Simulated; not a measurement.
# AgBr: dynamical quadrupoles

Aim: the second moment of the charge that a moving atom induces in AgBr. The cell was relaxed beforehand at this level; its volume lies 9.8 % under that of the starting entry.

Method: DFT LDA, scalar-relativistic, plane waves, norm-conserving pseudopotentials.

## (1) The structure

It takes space group F-43m (No. 216, cubic). Conventional cell: a = 6.029 Å, b = 6.029 Å, c = 6.029 Å, α = 90.00°, β = 90.00°, γ = 90.00°. Ag has 4 Br at 2.61 Å nearest. Br has 4 Ag at 2.61 Å nearest. Farther neighbours and most contacts between anions are not listed.

Structure file:

```cif
data_structure
_symmetry_space_group_name_H-M 'F-43m'
_symmetry_Int_Tables_number 216
_cell_length_a 6.0293
_cell_length_b 6.0293
_cell_length_c 6.0293
_cell_angle_alpha 90.000
_cell_angle_beta 90.000
_cell_angle_gamma 90.000
_cell_volume 219.18
loop_
_atom_site_label
_atom_site_type_symbol
_atom_site_symmetry_multiplicity
_atom_site_Wyckoff_symbol
_atom_site_fract_x
_atom_site_fract_y
_atom_site_fract_z
_atom_site_occupancy
Ag1 Ag 4 a 0.00000 0.00000 0.00000 1
Br1 Br 4 d 0.25000 0.25000 0.75000 1
```

## (2) Tight relaxation

The runs that follow take small differences, which need a base closer to rest than an ordinary relaxation gives.

input.yaml reads:

```yaml
crystal:
  lattice:
    - [0.0, 3.0146335464, 3.0146335464]
    - [3.0146335464, 0.0, 3.0146335464]
    - [3.0146335464, 3.0146335464, 0.0]
  atoms:
    - { symbol: Ag, position: [0.0, 0.0, 0.0] }
    - { symbol: Br, position: [0.25, 0.25, 0.25] }
kpoints:
  mp_grid: { grid: [8, 8, 8] }
hamiltonian:
  xc: lda
  pseudopotentials: { kind: nc }
scf:
  occupations: { method: fixed }
output:
  forces: true
  stress: true
  eigenvalues: true
relax:
  adjacent_minimum: "off"
  f_tol: 0.001
  max_steps: 60
  cell: { stress_tol: 0.01 }
```

The run is started by

```
$ dft run input.yaml --threads 4 --pin off --max-ram 9216MiB --backend cpu --events-out ev --progress --plain --runs-dir out
```

Numbers of over 12 decimals in the logs are rounded to 6 here.

The log of the run:

```text
Engine: dft, x86_64-unknown-linux-gnu
Pseudopotentials: kind: nc
Pseudopotential: Ag, nc, valence charge 19, recommended cutoff 1170.089609 eV (normal), Ag.nc.paw (PseudoDojo's, or run here from an input of PseudoDojo's)
Pseudopotential: Br, nc, valence charge 7, recommended cutoff 598.650497 eV (normal), Br.nc.paw (PseudoDojo's, or run here from an input of PseudoDojo's)
Functional definition: SPW92
  exchange = slater_x
  correlation = pw_c
Crystal: 2 atoms, lattice volume = 54.794 Å³
Basis set: ecut = 1170.089609 eV, 4957 PW (Γ)
Bands: 17, of which v1, the nominal top of the filled ones, is band 13 counted from 1 (12 counted from 0)
Symmetry: 24 space group operations
Space group: F-43m (ITA 216), of the structure as read, at distance tolerance 3.8e-5 Å
k-points: 29 of 512 (time reversal used)
Non-local potential: Ag, projectors of the file, l = 0: 2, l = 1: 2, l = 2: 2
Non-local potential: Br, projectors of the file, l = 0: 2, l = 1: 2, l = 2: 2
Initial density: superposition of atomic densities (chi_scale 0.1, normalization cell, long waves kept (reshape's long-wave potential 0.00 eV rms))
Initial wavefunctions: pseudopotential atomic-orbital guess
Functional: x = slater, c = lda
SCF iter   1: F=—  HF=-4647.698883 eV  |F-HF|=—  |Δ(HF+E_count)|=         —  Δρ=4.37e-2  dr2=1.26e0  ethr=3.10e-3  ⟨swp⟩=5.8  Hψ=2273  notcnv=0  defer=54
preconditioner: auto → none  [insulator: Δε(μ)=0.793 eV  Ē_g=11.042 eV  n_scr=14 (ndim 8)  ℏωp=21.3 eV  f_vac=0.126  ε∞_Penn≈4.7]
SCF iter   2: F=—  HF=-4647.383425 eV  |F-HF|=—  |Δ(HF+E_count)|=   3.15e-1  Δρ=2.57e-2  dr2=3.24e-1  ethr=3.10e-3  ⟨swp⟩=3.6  Hψ=1280  notcnv=0  defer=55
SCF iter   3: F=—  HF=-4647.289239 eV  |F-HF|=—  |Δ(HF+E_count)|=   9.42e-2  Δρ=4.30e-3  dr2=5.44e-3  ethr=1.25e-3  ⟨swp⟩=2.8  Hψ=977  notcnv=0  defer=58
SCF iter   4: F=—  HF=-4647.288029 eV  |F-HF|=—  |Δ(HF+E_count)|=   1.21e-3  Δρ=1.32e-3  dr2=3.35e-4  ethr=2.09e-5  ⟨swp⟩=2.1  Hψ=886  notcnv=0  defer=56
SCF iter   5: F=—  HF=-4647.287976 eV  |F-HF|=—  |Δ(HF+E_count)|=   5.30e-5  Δρ=2.27e-4  dr2=1.27e-5  ethr=1.29e-6  ⟨swp⟩=2.3  Hψ=873  notcnv=0  defer=56
SCF iter   6: F=—  HF=-4647.287835 eV  |F-HF|=—  |Δ(HF+E_count)|=   1.41e-4  Δρ=5.01e-5  dr2=1.11e-6  ethr=4.87e-8  ⟨swp⟩=2.0  Hψ=722  notcnv=0  defer=21
SCF iter   7: F=-4647.287835 eV  HF=-4647.287835 eV  |F-HF|=2.11e-8  |Δ(HF+E_count)|=   3.49e-7  Δρ=7.03e-6  dr2=2.49e-8  ethr=3.85e-10  ⟨swp⟩=9.0  Hψ=3050  notcnv=0
SCF 1 converged in 7 iterations: F = -4647.287835 eV  dr2 = 2.49e-8
relax step   1: F+E_penalty+E_count = -4647.28783461 eV  Δ(F+E_penalty+E_count) = +0.000e0 eV  max|allowed force component| = 3.238e-16 eV/Å  Δτ_max = 0.0000 Å  P = -0.011 GPa  Ω = 54.794 Å³  (7 SCF iters, dr2 threshold 1.00e-7 eV, accepted)
Crystal: 2 atoms, lattice volume = 54.781 Å³
Initial density: handed on by an earlier stage of this run
Initial wavefunctions: those handed on with the density
iter 1 solved again at ethr=1.87e-9 eV; its pass at ethr=3.10e-3 eV (dr2=4.87e-7 eV) is discarded
SCF iter   1: F=—  HF=-4647.287836 eV  |F-HF|=—  |Δ(HF+E_count)|=         —  Δρ=7.86e-6  dr2=3.93e-8  ethr=1.87e-9  ⟨swp⟩=2.9  Hψ=2599  notcnv=0
preconditioner: auto → none  [insulator: Δε(μ)=0.676 eV  Ē_g=10.573 eV  n_scr=14 (ndim 8)  ℏωp=21.3 eV  f_vac=0.150  ε∞_Penn≈5.1]
SCF iter   2: F=—  HF=-4647.287836 eV  |F-HF|=—  |Δ(HF+E_count)|=   7.63e-9  Δρ=5.24e-6  dr2=1.07e-8  ethr=1.51e-10  ⟨swp⟩=2.1  Hψ=794  notcnv=0
SCF iter   3: F=—  HF=-4647.287836 eV  |F-HF|=—  |Δ(HF+E_count)|=   2.32e-9  Δρ=1.90e-6  dr2=1.15e-9  ethr=4.11e-11  ⟨swp⟩=2.5  Hψ=782  notcnv=0
SCF iter   4: F=-4647.287836 eV  HF=-4647.287836 eV  |F-HF|=9.09e-12  |Δ(HF+E_count)|=  7.28e-11  Δρ=4.68e-7  dr2=7.09e-11  ethr=1.16e-12  ⟨swp⟩=6.8  Hψ=2626  notcnv=0
SCF 2 converged in 4 iterations: F = -4647.287836 eV  dr2 = 7.09e-11
relax step   2: F+E_penalty+E_count = -4647.28783597 eV  Δ(F+E_penalty+E_count) = -1.362e-6 eV  max|allowed force component| = 2.452e-16 eV/Å  Δτ_max = 0.0000 Å  P = -0.000 GPa  Ω = 54.781 Å³  energy of the carried Pulay correction = +8.614e-7 eV  (4 SCF iters, dr2 threshold 3.03e-10 eV, accepted)
Initial wavefunctions: pseudopotential atomic-orbital guess (no wavefunctions were taken with the density)
iter 1 solved again at ethr=3.70e-8 eV; its pass at ethr=3.10e-3 eV (dr2=9.61e-6 eV) is discarded
SCF iter   1: F=—  HF=-4647.287966 eV  |F-HF|=—  |Δ(HF+E_count)|=         —  Δρ=7.98e-7  dr2=1.63e-10  ethr=3.70e-8  ⟨swp⟩=4.8  Hψ=4272  notcnv=0  defer=56
eigensolver tolerance schedule: the retry pair's looser diagonalisation over-reported the residual by 58901.56 of it (diagonalisation noise at 2.36 of the residual, at the tolerance the schedule requests for it); recorded, not acted on — ethr = c·dr2/N_el stays at c = 1.0e-1
SCF iter   2: F=—  HF=-4647.287836 eV  |F-HF|=—  |Δ(HF+E_count)|=   1.30e-4  Δρ=4.38e-7  dr2=5.84e-11  ethr=6.27e-13 (applied; sched 1.00e-12)  ⟨swp⟩=4.1  Hψ=1574  notcnv=0  defer=56
SCF iter   3: F=—  HF=-4647.287836 eV  |F-HF|=—  |Δ(HF+E_count)|=  1.27e-11  Δρ=2.31e-7  dr2=1.29e-11  ethr=2.25e-13 (applied; sched 1.00e-12)  ⟨swp⟩=2.3  Hψ=775  notcnv=0  defer=56
SCF iter   4: F=—  HF=-4647.287836 eV  |F-HF|=—  |Δ(HF+E_count)|=  3.64e-12  Δρ=1.01e-7  dr2=7.11e-12  ethr=4.94e-14 (applied; sched 1.00e-12)  ⟨swp⟩=2.0  Hψ=713  notcnv=0  defer=56
SCF iter   5: F=—  HF=-4647.287836 eV  |F-HF|=—  |Δ(HF+E_count)|=  9.09e-13  Δρ=7.06e-8  dr2=1.10e-12  ethr=2.74e-14 (applied; sched 1.00e-12)  ⟨swp⟩=2.7  Hψ=819  notcnv=0  defer=56
SCF iter   6: F=-4647.287836 eV  HF=-4647.287836 eV  |F-HF|=9.09e-13  |Δ(HF+E_count)|=  9.09e-13  Δρ=2.58e-8  dr2=1.16e-13  ethr=1.00e-12  ⟨swp⟩=10.0  Hψ=2595  notcnv=0
SCF 3 converged in 6 iterations: F = -4647.287836 eV  dr2 = 1.16e-13
relax step   3: F+E_penalty+E_count = -4647.28783571 eV  Δ(F+E_penalty+E_count) = +2.625e-7 eV  max|allowed force component| = 2.082e-16 eV/Å  Δτ_max = 0.0000 Å  P = -0.000 GPa  Ω = 54.781 Å³  stress off target by 2.73e-4 GPa  SCF on the basis re-selected at this cell (its energy is not comparable with the rows above)  (6 SCF iters)
basis re-selected at this cell: Δ(F+E_penalty+E_count) = +2.625e-7 eV, ΔP = -0.000 GPa vs the last step (what re-selecting the basis moved, of the pressure what is left beyond the Pulay correction that the steps carried, after the strain that the cell walked since its last selection, with what the two solves' SCF thresholds leave and, on support functions, any second-order correction that the steps lacked; it is no m [...]
SCF converged after 6 iterations
Free energy (F): -4647.287836 eV
Harris-Foulkes:  -4647.287836 eV  (|F-HF|=9.09e-13)
Internal energy: -4647.287836 eV  (E = F + TS)
E sigma→0 (E₀):  -4647.287836 eV
Fermi energy:    6.116726 eV
--- Per-component energies (eV) ---
  E_band       = -421.134054
  E_kinetic    = 1565.592778
  E_local      = -4529.217517  (includes V_loc(G=0)·N_el)
  E_nonlocal   = -2.319415
  E_hartree    = 1586.062644
  E_xc         = -767.725342
  E_vxc        = -627.315200  (∫ρ·V_xc dr)
  E_ewald      = -2499.680983
  E_smearing   = -0.000000  (= −TS)
  E_closure    = -0.000000  (closes the sum)
  Σ components = -4647.287836   (vs F -4647.287836, Δ=0.00e0)
--- Forces (eV/Å), atoms counted from 1 ---
  atom   1  Ag    -0.00000000    -0.00000000    -0.00000000
  atom   2  Br     0.00000000     0.00000000     0.00000000
  max |Σ_I F_I| component: 1.34e-16 eV/Å
--- Stress (GPa, compression-positive) ---
       -0.000273      -0.000000      -0.000000
        0.000000      -0.000273      -0.000000
       -0.000000      -0.000000      -0.000273
  P = ⅓ Tr σ = -0.0003 GPa (-0.003 kbar)
--- Band table (eV; the first three rows and the last of 29) ---
  k-point 0: bands = [... 9 lower, 3.2555, 6.1167, 6.1167, 6.1167, 6.7931, 13.0818, 13.0818, 13.0818]
  k-point 1: bands = [... 9 lower, 3.2500, 5.4414, 6.0112, 6.0112, 7.5114, 12.6826, 13.2565, 13.2565]
  k-point 2: bands = [... 9 lower, 3.2536, 4.5325, 5.7529, 5.7529, 8.4309, 12.3112, 13.5390, 13.5390]
  k-point 28: bands = [... 9 lower, 3.5121, 3.6531, 3.7700, 4.6538, 11.5003, 11.6561, 13.1313, 13.9738]
--- Relaxed structure (2 steps of the walk, 2 accepted, 1 SCFs on fresh bases) ---
  F+E_penalty+E_count = -4647.28783571 eV   max|allowed force component| = 2.082e-16 eV/Å   (the final SCF, on the basis selected at the relaxed cell)
  cell:  # Å, volume = 54.7806 Å³
    - [0, 3.014387, 3.014387]
    - [3.014387, 0, 3.014387]
    - [3.014387, 3.014387, 0]
  atoms:
    - { symbol: Ag, position: [0, 0, 0] }
    - { symbol: Br, position: [0.250000, 0.250000, 0.250000] }
```

Run time: 26 s. Hardware: 4 threads of Intel Xeon at 2.50GHz (Skylake/Cascade Lake), shared host; peak memory 0.47 GiB; 59 s of CPU time.

Little changed from the start: no atom moved by 0.005 Å and no cell edge by 0.1 %.

Numbers from this step:

| Item | Value |
| --- | --- |
| free energy | -4647.2878 eV |
| pressure | -2.73e-4 GPa |
| energy per atom | -2323.6439 eV |
| volume per atom | 27.39 Å³/atom |
| VBM k | 0, 0, 0 |
| CBM k | 0, 0, 0 |
| gap on the ground-state mesh | 0.6763 eV |
| direct gap on the ground-state mesh | 0.6763 eV |

## (3) Dynamical quadrupoles, k-mesh 8×8×8

Beyond the dipole, a moving atom induces a quadrupole, which enters the long-range coupling of acoustic modes.

input.yaml, the sections that differ from step 2:

```yaml
crystal:
  lattice:
    - [0.0, 3.0143865733, 3.0143865733]
    - [3.0143865733, 0.0, 3.0143865733]
    - [3.0143865733, 3.0143865733, 0.0]
  atoms:
    - { symbol: Ag, position: [0.0, 0.0, 0.0] }
    - { symbol: Br, position: [0.25, 0.25, 0.25] }
output:
  eigenvalues: true
phonons:
  method: dfpt
  dielectric: true
  rigid_motions: translations
  dynamical_quadrupoles: true
# kpoints, hamiltonian, scf: as in step 2
# relax: removed
```

The log of the run:

```text
[...]
Crystal: 2 atoms, lattice volume = 54.781 Å³
Basis set: ecut = 1170.089609 eV, 4957 PW (Γ), exchange–correlation on 96×96×96 points (8 copies of the dense FFT grid, shifted against one another)
Bands: 17, of which v1, the nominal top of the filled ones, is band 13 counted from 1 (12 counted from 0)
Symmetry: 24 space group operations
k-points: 95 of 512 (irreducible under 4 space group operations, time reversal used)
[...]
SCF iter   1: F=—  HF=-4647.698586 eV  |F-HF|=—  |Δ(HF+E_count)|=         —  Δρ=4.37e-2  dr2=1.26e0  ethr=3.10e-3  ⟨swp⟩=5.9  Hψ=7448  notcnv=0  defer=183
[...]
SCF iter   8: F=-4647.287836 eV  HF=-4647.287836 eV  |F-HF|=2.09e-11  |Δ(HF+E_count)|=   7.18e-9  Δρ=4.23e-7  dr2=4.13e-11  ethr=1.00e-12  ⟨swp⟩=9.4  Hψ=13260  notcnv=0
SCF 1 converged in 8 iterations: F = -4647.287836 eV  dr2 = 4.13e-11
DFPT response loops at Γ: preconditioner auto → none (the input reference at scf.mixing.eps_inf says where Resta's filter doesn't serve); β = 0.50; Broyden in place of MSR1
WARN: field response: the 8×8×8 k-mesh looks too coarse for the field response at k = (0.0000, 0.0000, 0.0000), direct gap 0.676 eV: take ε∞, Z* and everything formed from them as unconverged in the mesh. The response there varies over an interband length of 2.86 Å as this mesh's differences read it, which a coarse mesh reads short; the mesh's real-space period, 34.1 Å, is under 14 times that, 40.1 Å: field_mesh: auto, beside no phonons.dynamical_quadrupoles, solves it inside a basis that this mesh spans and, under method: fd, where it gets none, on a denser mesh; else type a denser kpoints.mp_grid, and compare
phonons.dynamical_quadrupoles, q = [0.0173, 0.0284, 0.0240]: solved on the whole k mesh, with every displacement of the atoms that it solves, because it does not carry the k mesh onto itself
NSCF: frozen V_eff on 1024 k-points
[...]
SCF converged after 8 iterations
Free energy (F): -4647.287836 eV
[...]
Internal energy: -4647.287836 eV  (E = F + TS)
E sigma→0 (E₀):  -4647.287836 eV
Fermi energy:    6.116723 eV
[...]
--- Band table (eV; the first three rows and the last of 95) ---
  k-point 0: bands = [... 9 lower, 3.2555, 6.1167, 6.1167, 6.1167, 6.7931, 13.0818, 13.0818, 13.0818]
  k-point 1: bands = [... 9 lower, 3.2500, 5.4414, 6.0112, 6.0112, 7.5114, 12.6826, 13.2565, 13.2565]
  k-point 2: bands = [... 9 lower, 3.2536, 4.5325, 5.7528, 5.7528, 8.4309, 12.3112, 13.5390, 13.5390]
  k-point 94: bands = [... 9 lower, 3.5121, 3.6531, 3.7700, 4.6538, 11.5003, 11.6561, 13.1313, 13.9738]
--- Phonons (Γ-DFPT): 2 representative perturbations + reference, on 95 of 512 k-points (Σ response iterations 13) ---
  k mesh reduced under 4 symmetry operations, with k and −k counted as one. Each operation leaves every solved perturbation unchanged. A smaller set is not considered because the run solves the response to a homogeneous field
  ASR residual: 4.759e-4 → 0.000e0 eV/Å²; symmetrization residual: 1.637e-4 eV/Å²
  ASR residual per site (eV/Å²): 4.76e-4 1.13e-5
  Γ frequencies (cm⁻¹): 0.00 0.00 0.00 128.26 128.26 128.26
  ε∞ (high-frequency dielectric tensor):
        5.320727     0.000000     0.000000
        0.000000     5.320727     0.000000
        0.000000    -0.000000     5.320727
  ε⁰ (static dielectric tensor: ions relaxed, cell fixed):
        7.283888    -0.000000     0.000000
       -0.000000     7.283888     0.000000
        0.000000    -0.000000     7.283888
  ε⁰ − ε∞ (ionic part):
        1.963161    -0.000000    -0.000000
       -0.000000     1.963161     0.000000
       -0.000000     0.000000     1.963161
  softest optical mode at Γ: 128.26 cm⁻¹; the repairs (sum rule, projections) moved no ω² at Γ by more than (2.13 cm⁻¹)²
  Born effective charges Z* (e; rows j = field, columns β = displacement):
    site 0:
         1.28467   -0.00000    0.00000
         0.00000    1.28467    0.00000
        -0.00000   -0.00000    1.28467
    site 1:
        -1.28467    0.00000   -0.00000
         0.00000   -1.28467   -0.00000
         0.00000    0.00000   -1.28467
  Z* charge neutrality: 8.029e-5 e pre-enforcement
  k-mesh period / interband length: 34.1 Å / 2.86 Å = 11.92 at k = (0.0000, 0.0000, 0.0000), direct gap 0.676 eV — UNDER 14: by this measure the k-mesh is too coarse for the response
  optical modes at Γ without the LO–TO term, one row a degenerate level:
      ω (cm⁻¹)  modes    IR ((D/Å)²/amu)
        128.26      3             2.4885
  optical modes at Γ + LO–TO along q̂ = [1.0000, 0.0000, 0.0000]:
      ω (cm⁻¹)  modes    IR ((D/Å)²/amu)
        128.26      2             1.6590
        150.07      1             0.8295
  optical modes at Γ + LO–TO along q̂ = [0.0000, 1.0000, 0.0000]:
      ω (cm⁻¹)  modes    IR ((D/Å)²/amu)
        128.26      2             1.6590
        150.07      1             0.8295
  optical modes at Γ + LO–TO along q̂ = [0.0000, 0.0000, 1.0000]:
      ω (cm⁻¹)  modes    IR ((D/Å)²/amu)
        128.26      2             1.6590
        150.07      1             0.8295
  Dynamical quadrupoles Q (e·Å), at zero macroscopic field:
    site 0          xx        yy        zz        yz        xz        xy
      x        -0.0000   -0.0000   -0.0000    1.6665   -0.0000    0.0000
      y         0.0000    0.0000    0.0000    0.0000    1.6665   -0.0000
      z        -0.0000   -0.0000    0.0000    0.0000    0.0000    1.6665
    site 1          xx        yy        zz        yz        xz        xy
      x        -0.0000   -0.0000   -0.0000    1.0246   -0.0000    0.0000
      y         0.0000    0.0000    0.0000    0.0000    1.0246   -0.0000
      z        -0.0000   -0.0000    0.0000    0.0000    0.0000    1.0246
  Q's dependence on the step in q: 9.57e-2 e·Å; a scale of what the loops' stops leave: 5.67e-4 e·Å; fit residual: 2.77e-4 e·Å
  Born charges from the same solves miss those of the field response on the same k-mesh (before the sum rule is enforced) by 3.84e-2 e
  Clamped-ion proper piezoelectric tensor, from the sum of Q over the cell (C/m²):
                    xx        yy        zz        yz        xz        xy
      x        0.00000  -0.00000  -0.00000  -0.39353   0.00000  -0.00000
      y       -0.00000   0.00000  -0.00000   0.00000  -0.39353   0.00000
      z        0.00000  -0.00000   0.00000  -0.00000   0.00000  -0.39353
```

The job ended after 84 min (4 threads; peak memory 3.5 GiB; 5.4 h of CPU time).

The column dr2 measures how far the density is from self-consistency, as an energy; F and HF (Harris–Foulkes) agree once it is small.

Numbers from this step:

```
Γ frequencies : 0, 0, 0, 128.3, 128.3, 128.3 cm⁻¹ (negative: imaginary), no LO-TO term
point group   : -43m
```

ε∞:

```
5.32 0.00 0.00
0.00 5.32 0.00
0.00 0.00 5.32
```

Born charge (rows field, columns displacement) (e), principal values of the symmetric part by kind of site:

| atom | atoms with these values | low | middle | high | mean |
| --- | --- | --- | --- | --- | --- |
| Ag1 | 1 | 1.28 | 1.28 | 1.28 | 1.28 |
| Br2 | 1 | -1.28 | -1.28 | -1.28 | -1.28 |

In full for Ag1:

```
1.28 0.00 0.00
0.00 1.28 0.00
0.00 0.00 1.28
```

ε₀ (ions relaxed, fixed cell):

```
7.28 0.00 0.00
0.00 7.28 0.00
0.00 0.00 7.28
```

No LO-TO term; unit eigenvectors of the mass-weighted matrix. The modes at Γ (shares of kinetic energy by element, %):

| mode | frequency (cm⁻¹) | symmetry | Ag % | Br % |
| --- | --- | --- | --- | --- |
| 1 | 0.0 | T2 | 57 | 43 |
| 2 | 0.0 | T2 | 57 | 43 |
| 3 | 0.0 | T2 | 57 | 43 |
| 4 | 128.3 | T2 | 43 | 57 |
| 5 | 128.3 | T2 | 43 | 57 |
| 6 | 128.3 | T2 | 43 | 57 |

Displacements in mode 6 (128.3 cm⁻¹), the largest set to 1:
```
Ag1  0.00 -0.74  0.00
Br2  0.00  1.00  0.00
```

Transverse modes. Infrared lines, with heights relative to the strongest:

```
position (cm⁻¹)  label  IR intensity ((D/A)^2/amu), degenerate modes summed, relative
            128     T2                                                            100
```

Lorentz oscillators from the run's modes, damping 2 % of each frequency (typed, at least 3 cm⁻¹). Table of reflectivity, E along x by wavenumber; read off at these points:

| wavenumber (cm⁻¹) | reflectivity, E along x |
| --- | --- |
| 5.0 | 0.211 |
| 10.0 | 0.211 |
| 15.0 | 0.212 |
| 20.0 | 0.212 |
| 25.0 | 0.213 |
| 30.0 | 0.214 |
| 35.0 | 0.215 |
| 40.0 | 0.216 |
| 45.0 | 0.218 |
| 50.0 | 0.220 |
| 55.0 | 0.222 |
| 60.0 | 0.224 |
| 65.0 | 0.227 |
| 70.0 | 0.231 |
| 75.0 | 0.235 |
| 80.0 | 0.240 |
| 85.0 | 0.246 |
| 90.0 | 0.254 |
| 95.0 | 0.263 |
| 100.0 | 0.276 |
| 105.0 | 0.293 |
| 110.0 | 0.316 |
| 115.0 | 0.351 |
| 120.0 | 0.412 |
| 125.0 | 0.540 |
| 130.0 | 0.804 |
| 134.3 | 0.848 |
| 135.0 | 0.847 |
| 140.0 | 0.813 |
| 145.0 | 0.691 |
| 150.0 | 0.232 |
| 155.0 | 0.00529 |
| 160.0 | 0.0224 |
| 165.0 | 0.0434 |
| 170.0 | 0.0609 |
| 175.0 | 0.0738 |
| 180.0 | 0.0835 |
| 185.0 | 0.0924 |
| 190.0 | 0.0992 |
| 195.0 | 0.104 |
| 200.0 | 0.109 |
| 205.0 | 0.113 |
| 210.0 | 0.117 |
| 215.0 | 0.12 |
| 220.0 | 0.122 |
| 225.0 | 0.125 |
| 230.0 | 0.127 |
| 235.0 | 0.129 |
| 240.0 | 0.13 |
| 245.0 | 0.132 |
| 250.0 | 0.133 |
| 255.0 | 0.134 |

Quadrupole components over 0.05 e·Å (displacement β, moment γδ):

```csv
atom,β,γδ,Q (e·Å)
Ag1,x,yz,1.67
Ag1,y,xz,1.67
Ag1,z,xy,1.67
Br2,x,yz,1.02
Br2,y,xz,1.02
Br2,z,xy,1.02
```

The ε∞ is isotropic, 5.32. Mean Born charge (rows field, columns displacement): Ag1 1.28, Br2 -1.28 e.

[end of part 1 of 2]

[Launcher and loader lines and one remark on files are left out of these logs.]

[Logs are printed without paths, hosts, clocks, repeated set-up lines and the standing remarks that a program may print on its own settings, such as how far it seeks lower states.]

[Hosts, paths, dates, database ids (printed as entryN), source tags and the programs' standing remarks are cut or masked in the printed files.]
